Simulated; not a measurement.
# Ta_Si (−1) in a 108-atom cell of SiC (P6_3mc), part 2 of 2

How does the lattice of SiC (P6_3mc) respond to Ta_Si at charge −1, and which states lie at the filling edge? The model is a cell of 108 host atoms with 1 Si taken out and 1 Ta put in.

Plane-wave PAW DFT, r2SCAN; relaxation and single points of a defect supercell at fixed charge in a uniform background.

So far: The structure; Geometry, r2SCAN.

### Step 2. Geometry, r2SCAN (continued)

Level of this step: plane-wave PAW DFT, r2SCAN; relaxation of all atoms of a defect supercell at fixed charge in a uniform background; PAW set soft_1.

Relaxation path:

| step | energy less that of the first step (eV) | largest force component (eV/Å) |
| --- | --- | --- |
| 1 | 0.0000 | 6.0536 |
| 2 | -4.2501 | 1.2652 |
| 3 | -4.8821 | 2.6641 |
| 4 | -5.2448 | 0.2853 |
| 5 | -5.2549 | 0.1072 |
| 6 | -5.2565 | 0.0738 |
| 7 | -5.2578 | 0.0489 |
| 8 | -5.2584 | 0.0281 |
| 9 | -5.2587 | 0.0096 |

The atoms that moved most (Å, from the sites as typed, ahead of the random displacement, the mean shift of all atoms taken out):

| atom | dx | dy | dz | length |
| --- | --- | --- | --- | --- |
| C104 | -0.033 | 0.019 | -0.170 | 0.174 |
| C71 | -0.131 | 0.081 | 0.061 | 0.166 |
| C59 | 0.011 | -0.132 | 0.066 | 0.148 |
| C107 | 0.117 | 0.057 | 0.068 | 0.147 |
| Si62 | -0.032 | 0.021 | -0.049 | 0.063 |
| Si50 | -0.029 | 0.005 | -0.035 | 0.045 |
| Si98 | -0.017 | 0.025 | -0.033 | 0.045 |
| Si77 | -0.023 | 0.033 | 0.002 | 0.041 |

The largest force component ends at 0.0096 eV/Å, within the tolerance of 0.02 eV/Å. The energy fell by 5.26 eV, counted from the randomly displaced start.

Neighbours of Ta101 at the end:

| atom | distance (Å) |
| --- | --- |
| C71 | 2.021 |
| C107 | 2.050 |
| C59 | 2.051 |
| C104 | 2.059 |
| Si65 | 3.086 |
| Si77 | 3.089 |
| Si53 | 3.095 |
| Si5 | 3.096 |
| Si63 | 3.099 |
| Si29 | 3.114 |
| Si89 | 3.114 |
| Si50 | 3.115 |
| Si98 | 3.115 |
| Si62 | 3.122 |
| Si51 | 3.133 |
| Si99 | 3.134 |

### Step 3. Single point

Defect states can disperse in a cell of this size, so the energy is taken again at a 2×2×2 shifted mesh, on the relaxed structure. This run also reports how far each state near the gap is spread, and the spin density at the nuclei.

The sampling is now a 2×2×2 shifted mesh.

File qm1_M2.point/input.yaml:

```yaml
crystal:
  checkpoint: "../qm1_M2.relax.run"
  host: checkpoint
total_charge: -1
basis:
  ecutwfc: 500
  xc_grid: 2
hamiltonian:
  xc: r2scan
  pseudopotentials: { kind: paw, paw: { folder: soft_1 } }
kpoints:
  mp_grid: { grid: [2, 2, 2], shift: [0.5, 0.5, 0.5] }
magnetization:
  spin_polarized: true
  initial_magnetization: 2
  spin_locking: { lock_magnetization: hard }
scf:
  occupations: { method: fermi_dirac, width: 0.01 }
  max_iter: 80
output:
  forces: true
  eigenvalues: true
  charged_corrections:
    epsilon: [7.09, 7.09, 7.35]
    static_epsilon: [10.43, 10.43, 10.95]
    defect_position: [0.666667, 0.666667, 0.499722]
  eigenstates: { localisation: true }
  populations: true
  efg: {}
checkpoint:
  read: "../qm1_M2.relax.run"
  write: "../qm1_M2.point.run"
  compress: false
  write_wavefunctions: false
  write_every: 100000
```

Run with:

```bash
dft run input.yaml --threads 4 --pin off --max-ram 15073MiB --backend cpu --events-out ev --progress --plain --runs-dir out
```

Numbers of over 12 decimals in the logs are rounded to 6 here.

The program printed:

```text
[...]
crystal.checkpoint: the structure is that of <dir>, a `relax` run, at its step 9: its result, under r2scan at a charge of -1 e; 108 atoms read, 0 with a starting moment; crystal.structure_sha256 for this input is
Ta: output.efg is read without spin–orbit coupling, which moves field gradients at and beside such atoms by some per cent and up to a factor of two; PAW files take it under magnetization.noncollinear and magnetization.spin_orbit
[...]
Crystal: 108 atoms, lattice volume = 1116.095 Å³
Basis set: ecut = 500 eV, 28399 PW (Γ), exchange–correlation on 144×144×240 points (8 copies of the dense FFT grid, shifted against one another)
Bands: 330, of which v1, the nominal top of the filled ones, is band 221 counted from 1 (220 counted from 0)
Symmetry: 1 space group operations
[...]
k-points: 4 of 8 (time reversal used)
[...]
Stability of the state it starts from, as read at its close in the collinear treatment: not read, because the mixer in use, unlike msr1, does not test its closes by its own steps (another_mixer); its run was given moments
Starting moments: Σ|m| = 2 μB on 108 of 108 sites; this step starts from the density that it was given
[...]
SCF iter  15: F=-57422.378432 eV  HF=-57422.378432 eV  |F-HF|=1.16e-10  |Δ(HF+E_count)|=   3.06e-9  Δρ=5.13e-7 (↑5.13e-7 ↓2.81e-7)  dr2=3.91e-9  dr2_τ=7.48e-11  dr2_m=4.18e-10  M=2.000 μB ∫|m|=2.151 μB  ethr=1.18e-12  ⟨swp⟩=3.0  Hψ=6194  notcnv=0
SCF 1 converged in 15 iterations: F = -57422.378432 eV  dr2 = 3.91e-9
[...]
this state was not tested for a lower state beside it, because the mixer in use, unlike msr1, does not test its closes by its own steps (another_mixer; see scf.mixing.algorithm and scf.lower_state_search)
SCF converged after 15 iterations
Magnetization: 2.0000 μB (222.0000 up, 220.0000 down)
Absolute magnetization: 2.1543 μB (∫|ρ↑−ρ↓|, with the PAW one-centre terms)
[...]
Per-site moments (μB) at R_I (Å): [(0.00118078, 0.776470), (0.00235191, 0.775706), (0.00411928, 0.775686), [... 105 left out ...]
Free energy (F): -57422.378432 eV
[...]
Internal energy: -57422.372661 eV  (E = F + TS)
E sigma→0 (E₀):  -57422.375546 eV
Entropy (-TS):   -0.005771 eV (-0.053 meV/atom)
Fermi energy:    12.124503 (↑ 12.125926, ↓ 10.814820) eV
[...]
--- Forces (eV/Å), atoms counted from 1 ---
  atom   1  Si     0.06489482    -0.03355939     0.02243058
  atom   2  Si    -0.02118642     0.02276936     0.07025638
  [... 2 atoms left out ...]
  atom   5  Si     0.00821391    -0.06713972     0.00868342
  [... 23 atoms left out ...]
  atom  29  Si     0.16605932     0.00443001     0.21275177
  [... 20 atoms left out ...]
  atom  50  Si    -0.01475881     0.14558530     0.05759798
  [... 2 atoms left out ...]
  atom  53  Si     0.02120287     0.01429938     0.02079685
  [... 5 atoms left out ...]
  atom  59  C     -0.08698521    -0.00091967     0.04536865
  [... 11 atoms left out ...]
  atom  71  C     -0.20102641     0.05087767    -0.06387920
  [... 17 atoms left out ...]
  atom  89  Si     0.10713516    -0.14574950     0.20468473
  [... 11 atoms left out ...]
  atom 101  Ta     0.07188814    -0.04760207    -0.20951654
  [... 2 atoms left out ...]
  atom 104  C      0.13058032    -0.04352779    -0.17447853
  [... 2 atoms left out ...]
  atom 107  C      0.02037760     0.09269297     0.00667066
  [... 1 atom left out ...]
  max |Σ_I F_I| component: 6.78e-2 eV/Å
--- PAW observables at the nuclei: V_zz in 10²¹ V/m², potentials from the cell's mean, atoms counted from 1 ---
  [... 8 lines on atoms farther from the defect left out ...]
  atom   5  Si V_zz =    -0.863727   η = 0.2423   by run symmetry: allowed
            electrostatic potential = -1361.767845 V   contact ρ = 12850.662414 e/Å³   contact ρ_s (e/Å³): all electrons +0.180417, valence +0.177534
  [... 46 lines on atoms farther from the defect left out ...]
  atom  29  Si V_zz =    -0.684192   η = 0.3518   by run symmetry: allowed
[...]
atom  50  Si V_zz =    -0.796465   η = 0.5127   by run symmetry: allowed
[...]
atom  53  Si V_zz =    -0.841322   η = 0.1841   by run symmetry: allowed
[...]
atom  59  C  V_zz =    -1.556938   η = 0.1894   by run symmetry: allowed
[...]
atom  71  C  V_zz =    -1.858068   η = 0.1022   by run symmetry: allowed
[...]
atom  89  Si V_zz =    -0.704174   η = 0.4372   by run symmetry: allowed
[...]
atom 101  Ta V_zz =    +8.864109   η = 0.9300   by run symmetry: allowed
[...]
atom 104  C  V_zz =    -1.570880   η = 0.1226   by run symmetry: allowed
[...]
atom 107  C  V_zz =    -1.567957   η = 0.1907   by run symmetry: allowed
[...]
F Makov-Payne    = n/a  (the rows are of the electrons' constant alone; dft place-levels tells what screens the charge)
[...]
--- Band table (eV; the first three rows and the last of 8) ---
[...]
[... further k-points left out ...]
--- Löwdin populations: 108 sites ---
  site symbol       q [e]    m [muB]
     0     Si      2.9396     0.0056
     1     Si      2.9441     0.0103
  [... 2 atoms left out ...]
     4     Si      2.9645     0.0313
  [... 23 atoms left out ...]
    28     Si      2.9645     0.0322
  [... 20 atoms left out ...]
    49     Si      2.9520     0.0352
  [... 2 atoms left out ...]
    52     Si      2.9647     0.0316
  [... 5 atoms left out ...]
    58      C      4.9477    -0.0140
  [... 11 atoms left out ...]
    70      C      4.9497    -0.0156
  [... 17 atoms left out ...]
    88     Si      2.9642     0.0329
  [... 11 atoms left out ...]
   100     Ta     12.0198     0.8465
  [... 2 atoms left out ...]
   103      C      4.9602    -0.0078
  [... 2 atoms left out ...]
   106      C      4.9464    -0.0139
  [... 1 atom left out ...]
  spilling = 0.010329 (of n_electrons = 442.000000)
```

Run time: 11 min. Hardware: 4 threads of Arm Neoverse V1, shared host; peak memory 9.3 GiB.

Under r2SCAN at a 2×2×2 shifted mesh the largest force component on this structure is 0.22 eV/Å, so it isn't at rest in these settings.

From eigenstates.tsv, first k-point; energies on the run's zero. The participation number counts the atoms that a state is spread over, of 108; bands count from 0.

| spin | band | energy (eV) | occupation | participation | largest share on | share |
| --- | --- | --- | --- | --- | --- | --- |
| down | 214 | 8.933 | 1.00 | 62.8 | C71 | 0.05 |
| down | 215 | 8.983 | 1.00 | 49.2 | C71 | 0.06 |
| down | 216 | 9.094 | 1.00 | 69.4 | C59 | 0.03 |
| down | 217 | 9.111 | 1.00 | 57.7 | C104 | 0.06 |
| down | 218 | 9.155 | 1.00 | 73.6 | C47 | 0.03 |
| down | 219 | 9.289 | 1.00 | 81.1 | C58 | 0.02 |
| down | 220 | 12.252 | 0.00 | 67.9 | Ta101 | 0.07 |
| down | 221 | 12.336 | 0.00 | 87.6 | Ta101 | 0.04 |
| down | 222 | 12.588 | 0.00 | 66.7 | Ta101 | 0.07 |
| down | 223 | 12.619 | 0.00 | 55.1 | Ta101 | 0.09 |
| down | 224 | 12.829 | 0.00 | 70.5 | Ta101 | 0.07 |
| up | 216 | 9.070 | 1.00 | 73.2 | Ta101 | 0.03 |
| up | 217 | 9.092 | 1.00 | 64.5 | C104 | 0.04 |
| up | 218 | 9.138 | 1.00 | 77.1 | C9 | 0.02 |
| up | 219 | 9.274 | 1.00 | 81.3 | C58 | 0.02 |
| up | 220 | 12.005 | 1.00 | 8.0 | Ta101 | 0.34 |
| up | 221 | 12.114 | 0.77 | 51.4 | Ta101 | 0.09 |
| up | 222 | 12.332 | 0.00 | 31.1 | Ta101 | 0.15 |
| up | 223 | 12.435 | 0.00 | 13.2 | Ta101 | 0.26 |
| up | 224 | 12.666 | 0.00 | 57.2 | Ta101 | 0.09 |
| up | 225 | 12.716 | 0.00 | 31.7 | Ta101 | 0.15 |
| up | 226 | 12.850 | 0.00 | 31.9 | Ta101 | 0.15 |

Valence electrons by atom (Löwdin), nearest atoms first, with the excess over far atoms of the same element, which can also hold differences between inequivalent host sites (the log counts sites from 0):

| atom | distance from the centre (Å) | electrons | excess |
| --- | --- | --- | --- |
| Ta101 | 0.03 | 12.020 | - |
| C59 | 2.03 | 4.948 | -0.036 |
| C107 | 2.04 | 4.946 | -0.037 |
| C71 | 2.05 | 4.950 | -0.034 |
| C104 | 2.06 | 4.960 | -0.023 |
| Si89 | 3.08 | 2.964 | 0.016 |
| Si29 | 3.09 | 2.965 | 0.016 |
| Si53 | 3.09 | 2.965 | 0.016 |

The largest moments in the atoms' spheres: Ta101 0.30, Si99 0.01, Si51 0.01, C71 -0.01, Si98 0.01, Si50 0.01 μB.

Isotropic hyperfine couplings from the contact spin densities (Fermi contact term with core polarisation, no dipolar part), the largest:

| atom | isotope | distance from the centre (Å) | contact spin density (e/Å³) | A (MHz) |
| --- | --- | --- | --- | --- |
| Ta101 | 181Ta | 0.03 | -2.07 | -82.9 |
| Si99 | 29Si | 3.12 | 0.467 | -30.7 |
| Si51 | 29Si | 3.12 | 0.455 | -29.9 |
| C45 | 13C | 4.78 | 0.221 | 18.4 |
| C33 | 13C | 4.78 | 0.217 | 18.1 |
| Si89 | 29Si | 3.08 | 0.273 | -18.0 |
| Si29 | 29Si | 3.09 | 0.270 | -17.8 |
| C35 | 13C | 4.74 | 0.208 | 17.4 |
| C47 | 13C | 4.74 | 0.203 | 16.9 |
| Si77 | 29Si | 3.12 | 0.233 | -15.4 |

From the caveats of place-levels on the r2SCAN run of this state at a 2×2×2 shifted mesh, each cut to its opening words:

- charge −1 (2 μB): it parts from the run at its places by a charge that spreads by about 2.1 Å along one vector (1.4 Å or more is wide), by its potential at epsilon [7.09, 7.09, [...]
- charge −1 (2 μB): a band-filling correction moves a carrier to the host's band edge, which changes its energy by -0.207 eV
- charge −1 (2 μB): the host's ions (past the first shell or, of a walk that freed a part, those that it held) aren't shown at rest: they stand up to 0.059 Å off their sites, 1.36 [...]
- charge −1 (2 μB): its sublattices stand up to 0.0202 Å off the host's, which by the two runs' forces adds about +0.02 eV to its energy against the host's, and moves the band [...]
- charge −1 (2 μB): flagged: stability check not made

### Step 4. Outcome

| Quantity | Value |
| --- | --- |
| charge | −1 |
| total moment | 2.00 μB, locked in the input |
| energy gained in the first finished relaxation of this state as set up | 5.26 eV, from the randomly displaced start |
| largest displacement from the ideal sites | 0.17 Å |
| neighbours of Ta101 | C 2.02, C 2.05, C 2.05, C 2.06, Si 3.09, Si 3.09, Si 3.09, Si 3.10, Si 3.10, Si 3.11, Si 3.11, Si 3.11, Si 3.11, Si 3.12 Å |
| move of Ta101 off its site | 0.03 Å |
| states at the filling edge | filled in part |

**Reading.** At charge −1 the cell relaxes by 5.26 eV from its start (a figure that depends in part on that start) in its first finished relaxation; after the last one (r2SCAN) atoms stand up to 0.17 Å from the ideal sites. place-levels (r2SCAN) holds charge −1 at 2 μB (lowest) and 0 μB (0.05 eV over the lowest), and puts (0/−1) at 2.39 eV (with band filling) above the valence top, with a gap of 2.37 eV. The energy fell by 5.259 eV from the randomly displaced start; against the sites as typed, C104 ends farthest off, by 0.17 Å, once the mean shift is taken out. Against a neutral run at the same places, place-levels reads the difference in charge as wide (2.13 Å where it is widest against the cell, wide from 1.39 Å); the carrier so read can be that of either run. Under r2SCAN at a 2×2×2 shifted mesh, some levels at the filling edge are filled in part, under a smearing of 0.01 eV. Under r2SCAN at a 2×2×2 shifted mesh, the place-levels run that reads this state adds a band-filling term of -0.21 eV, which it does where it finds carriers beyond a band edge of the host. What this leaves open: r2SCAN makes the gap too small and tends to spread out bound carriers; spin–orbit coupling, which can matter with heavy atoms, is left out; force components of up to 0.22 eV/Å remain in a run at the final settings.

[Logs are printed without paths, hosts, clocks, repeated set-up lines and the standing remarks that a program may print on its own settings, such as how far it seeks lower states.]

[Hosts, paths, dates, database ids (printed as entryN), source tags and the programs' standing remarks are cut or masked in the printed files.]

[A defect's name tells the site on which it was built; relaxed atoms can leave that site.]

[For some hosts the program warned that the k-mesh of the response run may be too coarse for force constants and the static dielectric constant; such warnings are not shown here.]
